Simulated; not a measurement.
**InAs (F-43m): bands and screening cutoff converge together**

Can the band sum of G0W0 be converged at a fixed screening cutoff? A test on InAs (F-43m).

Calculated with an electronic-structure code; G0W0 on r2SCAN, plane waves, PAW; PAW set soft_1.

The database entry behind the starting cell differs from later determinations by our own check (about 0.4 % short), so it need not match the best structure at ambient conditions.

**1. The starting structure**

Symmetry: F-43m, No. 216, cubic system. Conventional cell: a = 6.036 Å, b = 6.036 Å, c = 6.036 Å, α = 90.00°, β = 90.00°, γ = 90.00°. Nearest to In lie 4 As at 2.61 Å. Nearest to As lie 4 In at 2.61 Å. Farther neighbours are not listed.

As a file:

```cif
data_structure
_symmetry_space_group_name_H-M 'P 1'
_symmetry_Int_Tables_number 1
_cell_length_a 4.2681
_cell_length_b 4.2681
_cell_length_c 4.2681
_cell_angle_alpha 60.000
_cell_angle_beta 60.000
_cell_angle_gamma 60.000
_cell_volume 54.98
loop_
_atom_site_label
_atom_site_type_symbol
_atom_site_fract_x
_atom_site_fract_y
_atom_site_fract_z
_atom_site_occupancy
In1 In 0.00000 0.00000 0.00000 1
As2 As 0.25000 0.25000 0.25000 1
```

The cell and positions come from the Crystallography Open Database and are kept as given unless a step says otherwise.

**2. 44 empty bands, screening to 50 eV**

Now the one-shot GW correction: screening in the RPA, then the self-energy of the levels asked for. This step takes PAW set soft_1 files.

input.yaml

```yaml
crystal:
  lattice:
    - [0.0, 3.018, 3.018]
    - [3.018, 0.0, 3.018]
    - [3.018, 3.018, 0.0]
  atoms:
    - { symbol: In, position: [0.0, 0.0, 0.0] }
    - { symbol: As, position: [0.25, 0.25, 0.25] }
kpoints:
  mp_grid: { grid: [4, 4, 4] }
hamiltonian:
  xc: r2scan
  pseudopotentials: { kind: paw, paw: { folder: soft_1 } }
scf:
  occupations: { method: fixed }
gw:
  n_empty_bands: 44
  ecut_chi: 50
  qp_bands: [v2, c2]
  qp_kpoints: band_edges
  screening: { model: contour_deformation }
```

Run with:

```console
$ dft run input.yaml --threads 3 --pin off --max-ram 92160MiB --backend cuda --events-out ev --progress --plain --runs-dir out --devices 1 --max-vram 13GiB
```

Numbers of over 12 decimals in the logs are rounded to 6 here.

The log of the run:

```text
GPUs: using 1 of 1 available (devices: 1).
Engine: dft, x86_64-unknown-linux-gnu
Pseudopotentials: kind: paw
Pseudopotential: In, paw, valence charge 13, recommended cutoff 500 eV (meta_gga), soft_1/In.paw
Pseudopotential: As, paw, valence charge 15, recommended cutoff 500 eV (meta_gga), soft_1/As.paw
Functional definition: r2SCAN
  parameter k0 = 0.174
  parameter k1 = 0.065
  parameter a1 = 4.9479
  exchange = r2scan_x(k0 = k0, k1 = k1, a1 = a1)
  correlation = r2scan_c
device memory: the entry about to start is reckoned to put 1.4 GiB on a device that reports 58.1 GiB free (of which the cap on the GPU budget leaves the run 13.0 GiB)
GPU FFT provider: cuFFT
GPU libraries: cuBLAS 13.8.2, cuFFT 12.4.0, cuSOLVER 12.3.4
Crystal: 2 atoms, lattice volume = 54.978 Å³
Basis set: ecut = 500 eV, 1411 PW (Γ), exchange–correlation on 128×128×128 points (64 copies of the dense FFT grid, shifted against one another)
Bands: 18, of which v1, the nominal top of the filled ones, is band 14 counted from 1 (13 counted from 0)
Symmetry: 24 space group operations
Space group: F-43m (ITA 216), of the structure as read, at distance tolerance 3.8e-5 Å
k-points: 8 of 64 (time reversal used)
Non-local potential: In, projectors of the file, l = 0: 2, l = 1: 2, l = 2: 2, l = 3: 1
Non-local potential: As, projectors of the file, l = 0: 2, l = 1: 2, l = 2: 3, l = 3: 1
PAW form: soft (Blöchl's): semilocal exchange-correlation on the pseudo side does not see the compensation charge
PAW frozen core: In, regenerated for the run's functional (the file was generated under x = pbe(κ = 0.804, μ = 0.219515), c = pbe(β = 0.066725))
PAW frozen core: As, regenerated for the run's functional (the file was generated under x = pbe(κ = 0.804, μ = 0.219515), c = pbe(β = 0.066725))
PAW one-centre angular grid: In, 590 points (default); XC on 160 Gauss nodes
PAW one-centre angular grid: As, 590 points (default); XC on 160 Gauss nodes
Initial density: superposition of atomic densities (chi_scale 0.1, normalization cell, long waves kept (reshape's long-wave potential 0.00 eV rms))
Initial wavefunctions: pseudopotential atomic-orbital guess
GPU buffer pool allocated for 32768 grid points (all kernels)
GPU transforms: local potential: pruned to the plane-wave sphere, on 30×32×32; band sums: pruned to the plane-wave sphere, on 32×32×32
Functional: x = r2scan, c = r2scan; τ floored in thin density (d = 2e-4 eV/Å³)
iter 1 solved again at ethr=1.93e-3 eV; its pass at ethr=3.10e-3 eV (dr2=5.40e-1 eV) is discarded
SCF iter   1: F=—  HF=-10477.102046 eV  |F-HF|=—  |Δ(HF+E_count)|=         —  Δρ=3.41e-2  dr2=5.41e-1  dr2_τ=1.33e-2  ethr=1.93e-3  ⟨swp⟩=1.0  Hψ=865  notcnv=0  defer=1
preconditioner: auto → none  [insulator: Δε(μ)=0.209 eV  Ē_g=15.547 eV  n_scr=14 (ndim 8)  ℏωp=21.2 eV  f_vac=0.007  ε∞_Penn≈2.9]
SCF iter   2: F=—  HF=-10477.099782 eV  |F-HF|=—  |Δ(HF+E_count)|=   2.26e-3  Δρ=1.60e-2  dr2=9.51e-2  dr2_τ=1.24e-3  ethr=1.93e-3  ⟨swp⟩=2.2  Hψ=188  notcnv=0  defer=12
SCF iter   3: F=—  HF=-10477.110776 eV  |F-HF|=—  |Δ(HF+E_count)|=   1.10e-2  Δρ=2.85e-3  dr2=7.13e-3  dr2_τ=1.83e-4  ethr=3.40e-4  ⟨swp⟩=2.2  Hψ=288  notcnv=0  defer=10
SCF iter   4: F=—  HF=-10477.107523 eV  |F-HF|=—  |Δ(HF+E_count)|=   3.25e-3  Δρ=8.68e-4  dr2=2.38e-4  dr2_τ=7.40e-6  ethr=2.55e-5  ⟨swp⟩=3.0  Hψ=293  notcnv=0  defer=12
SCF iter   5: F=—  HF=-10477.107568 eV  |F-HF|=—  |Δ(HF+E_count)|=   4.57e-5  Δρ=2.41e-4  dr2=1.09e-5  dr2_τ=4.27e-7  ethr=8.50e-7  ⟨swp⟩=2.0  Hψ=229  notcnv=0  defer=12
SCF iter   6: F=—  HF=-10477.107575 eV  |F-HF|=—  |Δ(HF+E_count)|=   6.87e-6  Δρ=7.36e-5  dr2=1.26e-6  dr2_τ=3.78e-8  ethr=3.91e-8  ⟨swp⟩=2.0  Hψ=253  notcnv=0  defer=2
SCF iter   7: F=-10477.107576 eV  HF=-10477.107576 eV  |F-HF|=5.66e-9  |Δ(HF+E_count)|=   4.50e-7  Δρ=3.68e-6  dr2=9.77e-9  dr2_τ=1.65e-10  ethr=3.57e-10  ⟨swp⟩=3.8  Hψ=596  notcnv=0
SCF 1 converged in 7 iterations: F = -10477.107576 eV  dr2 = 9.77e-9
[...]
NSCF: frozen V_eff on 8 k-points
G₀W₀ screening: q 1/8
[... further progress lines ...]
device memory: the entry about to start is reckoned to put 0.4 GiB on a device that reports 55.1 GiB free (of which the cap on the GPU budget leaves the run 13.0 GiB)
NSCF: frozen V_eff on 1 k-points
SCF converged after 7 iterations
Free energy (F): -10477.107576 eV
Harris-Foulkes:  -10477.107576 eV  (|F-HF|=5.66e-9)
Internal energy: -10477.107576 eV  (E = F + TS)
E sigma→0 (E₀):  -10477.107576 eV
Fermi energy:    7.557064 eV
--- Per-component energies (eV) ---
  E_band       = -332.387901
  E_kinetic    = 317.405773
  E_local      = -3473.797385  (includes V_loc(G=0)·N_el)
  E_nonlocal   = -65.566012
  E_hartree    = 1732.281076
  E_xc         = -197.779900
  E_vxc        = -173.059860  (∫ρ·V_xc dr)
  E_paw        = -6261.359808  (= ΣΔE_a)
  E_vpaw       = -412.534622  (= ΣTr[D̂ρ^β])
  E_aug_tail   = -0.000058  (compensation charges beyond the density's cutoff)
  E_vtau       = 10.606481  (kinetic-family band-sum trace: ∫τ·v_τ [+ j·A + Jᵃ·Aᵃ] dr)
  E_ewald      = -2527.799418
  E_core_change = -0.491845  (= ΣΔE_core)
  E_smearing   = -0.000000  (= −TS)
  E_closure    = -0.000000  (closes the sum)
  Σ components = -10477.107576   (vs F -10477.107576, Δ=0.00e0)
--- Band table (eV; the first three rows and the last of 8) ---
  k-point 0: bands = [... 10 lower, -4.7703, 7.5571, 7.5571, 7.5571, 7.8228, 11.8155, 11.8155, 11.8155]
  k-point 1: bands = [... 10 lower, -4.1294, 3.8322, 6.9663, 6.9663, 9.1739, 12.5524, 12.5524, 13.1542]
  k-point 2: bands = [... 10 lower, -3.2090, 1.6370, 6.5300, 6.5300, 8.8763, 12.5889, 12.5889, 14.8279]
  k-point 7: bands = [... 10 lower, -2.5791, 1.7381, 4.4916, 4.5876, 12.1300, 12.1723, 13.0504, 14.0500]
--- G₀W₀: contour deformation, 8 samples at zero and on the imaginary axis and 2 off it, 64 q-points, 44 empty bands' worth ---
  eigenvalues of the whole cell's RPA ε∞ on this k-mesh (on a slab, of 1 + 4πα/V) = 605.3673, 605.3673, 605.3673; static W/v taken at q = 0 is 0.001652
  gw.qp_kpoints: band_edges: 5 of 8 stored k-points solved, in 1 pass; an edge of the gap read off the rows below is read off those points alone
    valence top: of the k-points left out ik 5 came nearest to being solved in a further pass, in band 14 (counted from 1, as in the quasiparticle table): it holds the edge there only if its correction is more favourable than any solved in that band by at least 1.082 eV; those differ by 0.201 eV
    conduction bottom: of the k-points left out ik 4 came nearest to being solved in a further pass, in band 15 (counted from 1, as in the quasiparticle table): it holds the edge there only if its correction is more favourable than any solved in that band by at least 1.837 eV; those differ by 0.480 eV
    ik  band        ε_KS         Σx   Σc(E_QP)       V_xc       Z   E_QP_lin       E_QP  E_QP is
     0    13      7.5571   -16.8734     1.7505   -15.3760  0.7627     7.8087     7.8102  root
     0    14      7.5571   -16.8734     1.7505   -15.3760  0.7627     7.8087     7.8102  root
     0    15      7.8228   -10.6532    -3.3409   -14.5023  0.7773     8.3396     8.3309  root
     0    16     11.8155    -7.3250    -3.9254   -11.5413  0.7617    12.1096    12.1064  root
     1    13      6.9663   -16.3700     1.8558   -14.7087  0.7587     7.1599     7.1609  root
     1    14      6.9663   -16.3700     1.8558   -14.7087  0.7587     7.1599     7.1609  root
     1    15      9.1739    -9.2138    -3.5004   -13.1335  0.7744     9.5991     9.5932  root
     1    16     12.5524    -7.3626    -4.0987   -11.7590  0.7574    12.8531    12.8500  root
     2    13      6.5300   -16.1849     2.0013   -14.3428  0.7545     6.6885     6.6892  root
     2    14      6.5300   -16.1849     2.0013   -14.3428  0.7545     6.6885     6.6892  root
     2    15      8.8763    -9.0529    -3.4805   -12.9168  0.7773     9.2644     9.2597  root
     2    16     12.5889    -6.9000    -4.1043   -11.2252  0.7536    12.8115    12.8098  root
     3    13      6.0778   -15.7324     2.0483   -13.7947  0.7490     6.1880     6.1883  root
     3    14      6.0778   -15.7324     2.0483   -13.7947  0.7490     6.1880     6.1883  root
     3    15     10.1100    -6.9954    -3.6429   -10.8256  0.7764    10.2984    10.2973  root
     3    16     10.6992    -8.8963    -3.7230   -13.0300  0.7644    11.1164    11.1099  root
     6    13      5.1384   -15.4171     2.3818   -13.0879  0.7356     5.1909     5.1910  root
     6    14      5.1384   -15.4171     2.3818   -13.0879  0.7356     5.1909     5.1910  root
     6    15      9.3504    -6.3392    -3.5008    -9.8686  0.7822     9.3791     9.3790  root
     6    16      9.8953    -7.8771    -3.5954   -11.7409  0.7755    10.1659    10.1636  root
```

The job ended after 9.3 s (1 × NVIDIA H100 80GB HBM3 (shared by 6 runs) with 3 threads of AMD EPYC 7R13 (Zen 3), shared host; peak memory 1.1 GiB; 7.1 s of CPU time).

The column dr2 measures how far the density is from self-consistency, as an energy; F and HF (Harris–Foulkes) agree once it is small.

This step gave:

| Item | Value |
| --- | --- |
| bands summed | 58 |
| RPA ε∞ on this mesh (eigenvalues) | 605.4, 605.4, 605.4 |
| plane waves in the screening matrix | 59 |
| q-points in the mesh | 64 |
| G0W0 gap on the mesh | 0.5207 eV |
| k of the valence top | 0, 0, 0 |
| k of the conduction bottom | 0, 0, 0 |
| starting gap on the mesh | 0.2657 eV |
| Z at the valence top | 0.7627 |
| Z at the conduction bottom | 0.7773 |
| least direct G0W0 gap on the computed points | 0.5207 eV |

The gap on the mesh goes from 0.27 eV to 0.52 eV, a correction of +0.25 eV. Between the two edge states, bare exchange in place of the xc potential would open the gap by 5.35 eV, and correlation takes back 5.09 eV.

**3. 229 empty bands, screening to 50 eV**

input.yaml, as its differences from that of step 2:

```diff
@@ -16,3 +16,3 @@
 gw:
-  n_empty_bands: 44
+  n_empty_bands: 229
   ecut_chi: 50
```

The log of the run:

```text
GPUs: using 1 of 1 available (devices: 1).
[...]
GPU FFT provider: cuFFT
GPU libraries: cuBLAS 13.8.2, cuFFT 12.4.0, cuSOLVER 12.3.4
Crystal: 2 atoms, lattice volume = 54.978 Å³
Basis set: ecut = 500 eV, 1411 PW (Γ), exchange–correlation on 128×128×128 points (64 copies of the dense FFT grid, shifted against one another)
Bands: 18, of which v1, the nominal top of the filled ones, is band 14 counted from 1 (13 counted from 0)
[...]
1    16     12.5524    -7.3626    -4.3503   -11.7590  0.7584    12.5985    12.5984  root
[...]
6    13      5.1384   -15.4171     2.2047   -13.0879  0.7359     5.0133     5.0138  root
     6    14      5.1384   -15.4171     2.2047   -13.0879  0.7359     5.0133     5.0138  root
     6    15      9.3504    -6.3392    -3.6940    -9.8686  0.7827     9.1865     9.1858  root
     6    16      9.8953    -7.8771    -3.8256   -11.7409  0.7757     9.9336     9.9335  root
[key lines of the parts left out:]
SCF converged after 7 iterations
Free energy (F): -10477.107576 eV
Fermi energy:    7.557064 eV
```

The job ended after 12 s (1 × NVIDIA H100 80GB HBM3 (shared by 6 runs) with 3 threads; peak memory 1.2 GiB).

Numbers from this step:

| Property | Result |
| --- | --- |
| bands summed | 243 |
| RPA ε∞ on this mesh (eigenvalues) | 609.5, 609.5, 609.5 |
| plane waves in the screening matrix | 59 |
| G0W0 gap on the mesh | 0.4907 eV |
| k of the valence top | 0, 0, 0 |
| k of the conduction bottom | 0, 0, 0 |
| starting gap on the mesh | 0.2657 eV |
| least direct G0W0 gap on the computed points | 0.4907 eV |

Against the run with 4×4×4 mesh, 44 empty bands, screening to 50 eV, PAW set soft_1 files, the gap moves by −0.03 eV.

**4. 124 empty bands, screening to 100 eV**

Another rung: the empty bands reach about as high as the screening cutoff, so the two stay in balance.

input.yaml, as its differences from that of step 3:

```diff
@@ -16,4 +16,4 @@
 gw:
-  n_empty_bands: 229
-  ecut_chi: 50
+  n_empty_bands: 124
+  ecut_chi: 100
   qp_bands: [v2, c2]
```

The log of the run:

```text
GPUs: using 1 of 1 available (devices: 1).
[...]
GPU FFT provider: cuFFT
GPU libraries: cuBLAS 13.8.2, cuFFT 12.4.0, cuSOLVER 12.3.4
Crystal: 2 atoms, lattice volume = 54.978 Å³
Basis set: ecut = 500 eV, 1411 PW (Γ), exchange–correlation on 128×128×128 points (64 copies of the dense FFT grid, shifted against one another)
Bands: 18, of which v1, the nominal top of the filled ones, is band 14 counted from 1 (13 counted from 0)
[...]
1    16     12.5524    -7.3626    -4.3867   -11.7590  0.7565    12.5620    12.5620  root
[...]
6    13      5.1384   -15.4171     2.0809   -13.0879  0.7328     4.8876     4.8901  root
     6    14      5.1384   -15.4171     2.0809   -13.0879  0.7328     4.8876     4.8901  root
     6    15      9.3504    -6.3392    -3.6875    -9.8686  0.7819     9.1929     9.1923  root
     6    16      9.8953    -7.8771    -3.8663   -11.7409  0.7739     9.8928     9.8928  root
[key lines of the parts left out:]
SCF converged after 7 iterations
Free energy (F): -10477.107576 eV
Fermi energy:    7.557064 eV
```

Run time: 8.3 s. Hardware: 1 × NVIDIA H100 80GB HBM3 (shared by 6 runs) with 3 threads; peak memory 1.2 GiB.

The G0W0 gap on the mesh is 0.517 eV.

**5. 648 empty bands, screening to 100 eV**

input.yaml, as its differences from that of step 4:

```diff
@@ -16,3 +16,3 @@
 gw:
-  n_empty_bands: 124
+  n_empty_bands: 648
   ecut_chi: 100
```

The log of the run:

```text
GPUs: using 1 of 1 available (devices: 1).
[...]
GPU FFT provider: cuFFT
GPU libraries: cuBLAS 13.8.2, cuFFT 12.4.0, cuSOLVER 12.3.4
Crystal: 2 atoms, lattice volume = 54.978 Å³
Basis set: ecut = 500 eV, 1411 PW (Γ), exchange–correlation on 128×128×128 points (64 copies of the dense FFT grid, shifted against one another)
Bands: 18, of which v1, the nominal top of the filled ones, is band 14 counted from 1 (13 counted from 0)
[...]
1    16     12.5524    -7.3626    -4.4918   -11.7590  0.7560    12.4573    12.4570  root
[...]
6    13      5.1384   -15.4171     1.9900   -13.0879  0.7333     4.7944     4.7991  root
     6    14      5.1384   -15.4171     1.9900   -13.0879  0.7333     4.7944     4.7991  root
     6    15      9.3504    -6.3392    -3.7672    -9.8686  0.7819     9.1141     9.1126  root
     6    16      9.8953    -7.8771    -3.9717   -11.7409  0.7740     9.7877     9.7873  root
[key lines of the parts left out:]
SCF converged after 7 iterations
Free energy (F): -10477.107576 eV
Fermi energy:    7.557064 eV
```

Wall time 17 s (1 × NVIDIA H100 80GB HBM3 (shared by 6 runs) with 3 threads); peak memory 1.6 GiB; 22 s of CPU time.

The G0W0 gap on the mesh is 0.475 eV.

**6. 44 empty bands, screening to 150 eV**

input.yaml, as its differences from that of step 5:

```diff
@@ -16,4 +16,4 @@
 gw:
-  n_empty_bands: 648
-  ecut_chi: 100
+  n_empty_bands: 44
+  ecut_chi: 150
   qp_bands: [v2, c2]
```

The log of the run:

```text
GPUs: using 1 of 1 available (devices: 1).
[...]
GPU FFT provider: cuFFT
GPU libraries: cuBLAS 13.8.2, cuFFT 12.4.0, cuSOLVER 12.3.4
Crystal: 2 atoms, lattice volume = 54.978 Å³
Basis set: ecut = 500 eV, 1411 PW (Γ), exchange–correlation on 128×128×128 points (64 copies of the dense FFT grid, shifted against one another)
Bands: 18, of which v1, the nominal top of the filled ones, is band 14 counted from 1 (13 counted from 0)
[...]
1    16     12.5524    -7.3626    -4.0904   -11.7590  0.7567    12.8616    12.8583  root
[...]
6    13      5.1384   -15.4171     2.3420   -13.0879  0.7332     5.1511     5.1511  root
     6    14      5.1384   -15.4171     2.3420   -13.0879  0.7332     5.1511     5.1511  root
     6    15      9.3504    -6.3392    -3.4725    -9.8686  0.7819     9.4074     9.4073  root
     6    16      9.8953    -7.8771    -3.5907   -11.7409  0.7744    10.1707    10.1684  root
[key lines of the parts left out:]
SCF converged after 7 iterations
Free energy (F): -10477.107576 eV
Fermi energy:    7.557064 eV
```

Wall time 8.4 s (1 × NVIDIA H100 80GB HBM3 (shared by 6 runs) with 3 threads); peak memory 1.2 GiB.

The G0W0 gap on the mesh is 0.538 eV.

**7. 229 empty bands, screening to 150 eV**

input.yaml, as its differences from that of step 6:

```diff
@@ -16,3 +16,3 @@
 gw:
-  n_empty_bands: 44
+  n_empty_bands: 229
   ecut_chi: 150
```

The log of the run:

```text
GPUs: using 1 of 1 available (devices: 1).
[...]
GPU FFT provider: cuFFT
GPU libraries: cuBLAS 13.8.2, cuFFT 12.4.0, cuSOLVER 12.3.4
Crystal: 2 atoms, lattice volume = 54.978 Å³
Basis set: ecut = 500 eV, 1411 PW (Γ), exchange–correlation on 128×128×128 points (64 copies of the dense FFT grid, shifted against one another)
Bands: 18, of which v1, the nominal top of the filled ones, is band 14 counted from 1 (13 counted from 0)
[...]
1    16     12.5524    -7.3626    -4.4773   -11.7590  0.7566    12.4717    12.4714  root
[...]
6    13      5.1384   -15.4171     1.9748   -13.0879  0.7324     4.7788     4.7840  root
     6    14      5.1384   -15.4171     1.9748   -13.0879  0.7324     4.7788     4.7840  root
     6    15      9.3504    -6.3392    -3.7550    -9.8686  0.7819     9.1261     9.1248  root
     6    16      9.8953    -7.8771    -3.9695   -11.7409  0.7736     9.7899     9.7895  root
[key lines of the parts left out:]
SCF converged after 7 iterations
Free energy (F): -10477.107576 eV
Fermi energy:    7.557064 eV
```

The job ended after 11 s (1 × NVIDIA H100 80GB HBM3 (shared by 6 runs) with 3 threads; peak memory 1.3 GiB; 13 s of CPU time).

The G0W0 gap on the mesh is 0.473 eV.

(Part 1 of 2 ends here.)

[Paths, hosts, dates, memory and timing lines, banners, echoed tables and standing remarks are left out of the program output.]

[Logs are printed without paths, hosts, clocks, repeated set-up lines and the standing remarks that a program may print on its own settings, such as how far it seeks lower states.]

[Runs of the session that timed out or met a known fault of the program may be left out.]

[Cells called generated may have been cut or substituted from an entry of the Crystallography Open Database or the Materials Project.]

[Hosts, paths, dates, database ids (printed as entryN), source tags and the programs' standing remarks are cut or masked in the printed files.]
